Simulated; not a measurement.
# Charge state −1 of V_S (site 2) in SrAl2S4 (Cccm), part 2 of 2

Wanted: the geometry of V_S (site 2) at charge −1 in SrAl2S4 (Cccm), and the states that it brings. We take a cell of 56 host atoms with 1 S taken out.

Plane-wave PAW DFT, PBEsol; relaxation and single points of a defect supercell at fixed charge in a uniform background.

So far: Set-up; Relaxing the atoms, PBEsol.

## Step 3: Single point

Level of this step: plane-wave PAW DFT, PBEsol; single point of a charged defect supercell on the structure relaxed with PBEsol.

The relaxed structure is kept and the sampling changed to a 2×2×2 shifted mesh. This run also reports how far each state near the gap is spread, and the spin density at the nuclei.

The sampling is now a 2×2×2 shifted mesh.

Contents of qm1_M1.point/input.yaml:

```yaml
crystal:
  checkpoint: "../qm1_M1.relax.run"
  host: checkpoint
total_charge: -1
basis:
  ecutwfc: 420
  xc_grid: 2
hamiltonian:
  xc: pbesol
kpoints:
  mp_grid: { grid: [2, 2, 2], shift: [0.5, 0.5, 0.5] }
magnetization:
  spin_polarized: true
  initial_magnetization: 1
  spin_locking: { lock_magnetization: hard }
scf:
  occupations: { method: fermi_dirac, width: 0.01 }
  max_iter: 60
output:
  forces: true
  eigenvalues: true
  charged_corrections:
    epsilon: [5.15, 4.65, 4.64]
    static_epsilon: [9.32, 8.46, 7.92]
    defect_position: [0.419435, 0.419435, 0.830565]
  eigenstates: { localisation: true }
  populations: true
  efg: {}
checkpoint:
  read: "../qm1_M1.relax.run"
  write: "../qm1_M1.point.run"
  compress: false
  write_wavefunctions: false
  write_every: 100000
```

Launch:

```bash
dft run input.yaml --threads 4 --pin off --max-ram 6594MiB --backend cpu --events-out ev --progress --plain --runs-dir out
```

Numbers of over 12 decimals in the logs are rounded to 6 here.

The program printed:

```text
[...]
crystal.checkpoint: the structure is that of <dir>, a `relax` run, at its step 7: its result, under pbesol at a charge of -1 e; 55 atoms read, 0 with a starting moment; crystal.structure_sha256 for this input is
Sr: output.efg is read without spin–orbit coupling, which moves field gradients at and beside such atoms by some per cent and up to a factor of two; PAW files take it under magnetization.noncollinear and magnetization.spin_orbit
[...]
Crystal: 55 atoms, lattice volume = 1277.713 Å³
Basis set: ecut = 420 eV, 24919 PW (Γ), exchange–correlation on 200×162×160 points (8 copies of the dense FFT grid, shifted against one another)
Bands: 213, of which v1, the nominal top of the filled ones, is band 158 counted from 1 (157 counted from 0)
Symmetry: 1 space group operations
[...]
k-points: 4 of 8 (time reversal used)
[...]
Starting moments: Σ|m| = 1 μB on 55 of 55 sites; this step starts from the density that it was given
[...]
iter 1 solved again at ethr=1.45e-6 eV; its pass at ethr=3.10e-3 eV (dr2=4.56e-3 eV) is discarded
[...]
SCF iter   7: F=-63833.777417 eV  HF=-63833.777417 eV  |F-HF|=1.31e-8  |Δ(HF+E_count)|=   3.34e-7  Δρ=4.34e-7 (↑4.32e-7 ↓4.34e-7)  dr2=2.38e-8  dr2_m=2.81e-11  M=1.000 μB ∫|m|=1.091 μB  ethr=3.17e-11  ⟨swp⟩=10.0  Hψ=8054  notcnv=0
SCF 1 converged in 7 iterations: F = -63833.777417 eV  dr2 = 2.38e-8
[...]
SCF converged after 7 iterations
Stability checked in part: among states of this total moment the steps that led to this state did not find it unstable. No probe was made; neither looks for a lower state of another moment (fixed_total_moment; see scf.lower_state_search)
Magnetization: 1.0000 μB (158.0000 up, 157.0000 down)
Absolute magnetization: 1.0916 μB (∫|ρ↑−ρ↓|, with the PAW one-centre terms)
[...]
Per-site moments (μB) at R_I (Å): [(0.00258163, 1.259828), (0.00224922, 1.237955), (0.00256411, 1.259743), [... 52 left out ...]
Free energy (F): -63833.777417 eV
[...]
Internal energy: -63833.777417 eV  (E = F + TS)
E sigma→0 (E₀):  -63833.777417 eV
Fermi energy:    7.456828 (↑ 7.674321, ↓ 6.647696) eV
[...]
--- Forces (eV/Å), atoms counted from 1 ---
  atom   1  Sr    -0.00118262     0.00119100    -0.00964398
  atom   2  Sr    -0.00785689    -0.00203950     0.00131793
  [... 3 atoms left out ...]
  atom   6  Sr    -0.02095143    -0.00408603    -0.03498071
  [... 1 atom left out ...]
  atom   8  Sr     0.02110979     0.00370993    -0.03524553
  [... 3 atoms left out ...]
  atom  12  Al     0.01328802    -0.03229616    -0.00856788
  [... 1 atom left out ...]
  atom  14  Al    -0.01559644     0.03215499    -0.00987632
  [... 3 atoms left out ...]
  atom  18  Al    -0.00725673    -0.01499761     0.00406835
  [... 2 atoms left out ...]
  atom  21  Al     0.00834603     0.01360401     0.00474867
  [... 3 atoms left out ...]
  atom  25  S     -0.00855047     0.02864189     0.02418308
  [... 22 atoms left out ...]
  atom  48  S     -0.00092244    -0.00072998     0.01333155
  atom  49  S     -0.02704306    -0.00180981     0.00504032
  [... 2 atoms left out ...]
  atom  52  S      0.02414495     0.00184490     0.00357257
  [... 3 atoms left out ...]
  max |Σ_I F_I| component: 2.89e-6 eV/Å
--- PAW observables at the nuclei: V_zz in 10²¹ V/m², potentials from the cell's mean, atoms counted from 1 ---
  [... 10 lines on atoms farther from the defect left out ...]
  atom   6  Sr V_zz =    +4.341560   η = 0.4617   by run symmetry: allowed
            electrostatic potential = -5506.058206 V   contact ρ = 400380.784419 e/Å³   contact ρ_s (e/Å³): all electrons +0.403658, valence +0.401025
  [... 2 lines on atoms farther from the defect left out ...]
  atom   8  Sr V_zz =    +4.343776   η = 0.4589   by run symmetry: allowed
[...]
atom  12  Al V_zz =    +2.107990   η = 0.9545   by run symmetry: allowed
[...]
atom  14  Al V_zz =    +2.104927   η = 0.9557   by run symmetry: allowed
[...]
atom  18  Al V_zz =    -1.232548   η = 0.3503   by run symmetry: allowed
[...]
atom  21  Al V_zz =    -1.234115   η = 0.3497   by run symmetry: allowed
[...]
atom  25  S  V_zz =    -5.119124   η = 0.5606   by run symmetry: allowed
[...]
atom  48  S  V_zz =    -4.549543   η = 0.0818   by run symmetry: allowed
[...]
atom  49  S  V_zz =    -5.163606   η = 0.5823   by run symmetry: allowed
[...]
atom  52  S  V_zz =    -5.165374   η = 0.5822   by run symmetry: allowed
[...]
F Makov-Payne    = n/a  (the rows are of the electrons' constant alone; dft place-levels tells what screens the charge)
[...]
--- Band table (eV; the first three rows and the last of 8) ---
[...]
[... further k-points left out ...]
--- Löwdin populations: 55 sites ---
  site symbol       q [e]    m [muB]
     0     Sr      8.3304     0.0028
     1     Sr      8.3338     0.0008
  [... 3 atoms left out ...]
     5     Sr      8.3183     0.0073
  [... 1 atom left out ...]
     7     Sr      8.3182     0.0072
  [... 3 atoms left out ...]
    11     Al      2.9385     0.3099
  [... 1 atom left out ...]
    13     Al      2.9382     0.3095
  [... 3 atoms left out ...]
    17     Al      2.4587     0.0016
  [... 2 atoms left out ...]
    20     Al      2.4585     0.0017
  [... 3 atoms left out ...]
    24      S      6.6016     0.0139
  [... 22 atoms left out ...]
    47      S      6.6405    -0.0085
    48      S      6.5622     0.0030
  [... 2 atoms left out ...]
    51      S      6.5621     0.0031
  [... 3 atoms left out ...]
  spilling = 0.012856 (of n_electrons = 315.000000)
```

Run time: 2.2 min. Hardware: 4 threads of Arm Neoverse V2, shared host; peak memory 5.3 GiB; 8.8 min of CPU time.

Reading the cycles: dr2 is the Hartree energy of the density residual (eV), the measure of convergence; HF is the Harris–Foulkes estimate of the energy, which meets the free energy F at convergence.

Under PBEsol at a 2×2×2 shifted mesh the largest force component on this structure is 0.04 eV/Å.

States next to the filling edge at the first k-point, on the run's own zero (eigenstates.tsv). The participation number counts the atoms that a state is spread over, of 55; bands count from 0.

```tsv
spin	band	energy (eV)	occupation	participation	largest share on	share
down	151	4.026	1.00	30.7	S54	0.08
down	152	4.069	1.00	30.1	S46	0.05
down	153	4.093	1.00	21.8	S34	0.07
down	154	4.179	1.00	11.6	S48	0.20
down	155	4.355	1.00	8.2	S48	0.30
down	156	5.559	1.00	6.0	Al12	0.25
down	157	7.723	0.00	9.8	Al14	0.21
down	158	8.202	0.00	39.0	Sr1	0.06
down	159	8.302	0.00	43.9	Sr8	0.06
down	160	8.343	0.00	44.2	Al20	0.04
down	161	8.375	0.00	40.3	Al24	0.05
up	152	4.064	1.00	30.1	S46	0.05
up	153	4.090	1.00	21.8	S34	0.07
up	154	4.164	1.00	12.7	S48	0.19
up	155	4.343	1.00	7.6	S48	0.32
up	156	5.300	1.00	6.5	Al12	0.24
up	157	7.209	1.00	8.1	Al14	0.23
up	158	8.154	0.00	30.3	Al12	0.09
up	159	8.268	0.00	42.0	Sr8	0.05
up	160	8.317	0.00	46.2	Al20	0.04
up	161	8.353	0.00	38.7	Al24	0.05
up	162	8.432	0.00	47.8	Al12	0.04
```

Under PBEsol at the first k-point of a 2×2×2 shifted mesh, the highest filled state is spin up, spread over 8 of 55 atoms, and the lowest empty one, 0.51 eV above it, is spin down, spread over 10 of 55 atoms.

Valence electrons by atom (Löwdin), nearest atoms first, with the excess over far atoms of the same element, which can also hold differences between inequivalent host sites (the log counts sites from 0):

```tsv
atom	distance from the centre (Å)	electrons	excess
Al14	1.96	2.938	0.477
Al12	1.97	2.938	0.477
Sr8	3.13	8.318	-0.012
Sr6	3.13	8.318	-0.012
S48	3.34	6.641	0.065
S49	3.42	6.562	-0.013
S52	3.43	6.562	-0.013
Al21	3.75	2.459	-0.003
```

The largest moments in the atoms' spheres: Al12 0.09, Al14 0.09, S28 0.04, S30 0.04, Sr8 0.03, Sr6 0.03 μB.

Contact couplings A = (2/3) μ0 ge μB gN μN ρs / (2S h), for each element's most abundant magnetic isotope:

```tsv
atom	isotope	distance from the centre (Å)	contact spin density (e/Å³)	A (MHz)
Al12	27Al	1.97	4.15	717.1
Al14	27Al	1.96	4.15	717.1
Al24	27Al	5.62	0.247	42.7
Al19	27Al	5.62	0.245	42.4
S30	33S	3.91	0.442	22.5
S28	33S	3.91	0.439	22.4
S49	33S	3.42	0.311	15.9
S52	33S	3.43	0.310	15.8
Sr6	87Sr	3.13	0.404	-11.6
Sr8	87Sr	3.13	0.401	-11.5
```

From the caveats of place-levels on the PBEsol run of this state at a 2×2×2 shifted mesh, each cut to its opening words:

- charge −1 (1 μB): how wide its charge is, is not read beside other atoms or cores, and a band state would take no correction
- charge −1 (1 μB): its displacements don't fall off away from the defect: farther atoms stand 0.017 Å off the host's places

## Step 4: Summary of results

```
charge                                                                 : −1
total moment                                                           : 1.00 μB, locked in the input
energy gained in the first finished relaxation of this state as set up : 1.53 eV, from the randomly displaced start
largest displacement from the ideal sites                              : 0.37 Å
atoms nearest to the centre                                            : Al 1.96, Al 1.97, Sr 3.13, Sr 3.13, S 3.34, S 3.42, S 3.43 Å
correction by place-levels, image charge and alignment (PBEsol)        : 0.36 eV
highest filled state at the first k-point                              : spin up, spread over 8 of 55 atoms
lowest empty state at the first k-point                                : 0.51 eV above it, spin down, spread over 10 of 55 atoms
largest contact hyperfine coupling                                     : 717 MHz (27Al, Al12)
```

At charge −1 the cell relaxes by 1.53 eV from its start (a figure that depends in part on that start) in its first finished relaxation; after the last one (PBEsol) atoms stand up to 0.37 Å from the ideal sites; at the first k-point the highest filled state is spread over 8 of 55 atoms and the lowest empty one lies 0.51 eV above it. place-levels (PBEsol) holds charge −1 at 1 μB, and puts (0/−1) at 3.46 eV above the valence top, with a gap of 3.80 eV. The energy fell by 1.530 eV from the randomly displaced start; against the sites as typed, Al12 ends farthest off, by 0.37 Å, once the mean shift is taken out. What this leaves open: PBEsol makes the gap too small and tends to spread out bound carriers.

[Logs are printed without paths, hosts, clocks, repeated set-up lines and the standing remarks that a program may print on its own settings, such as how far it seeks lower states.]

[Hosts, paths, dates, database ids (printed as entryN), source tags and the programs' standing remarks are cut or masked in the printed files.]

[A defect's name tells the site on which it was built; relaxed atoms can leave that site.]

[For some hosts the program warned that the k-mesh of the response run may be too coarse for force constants and the static dielectric constant; such warnings are not shown here.]
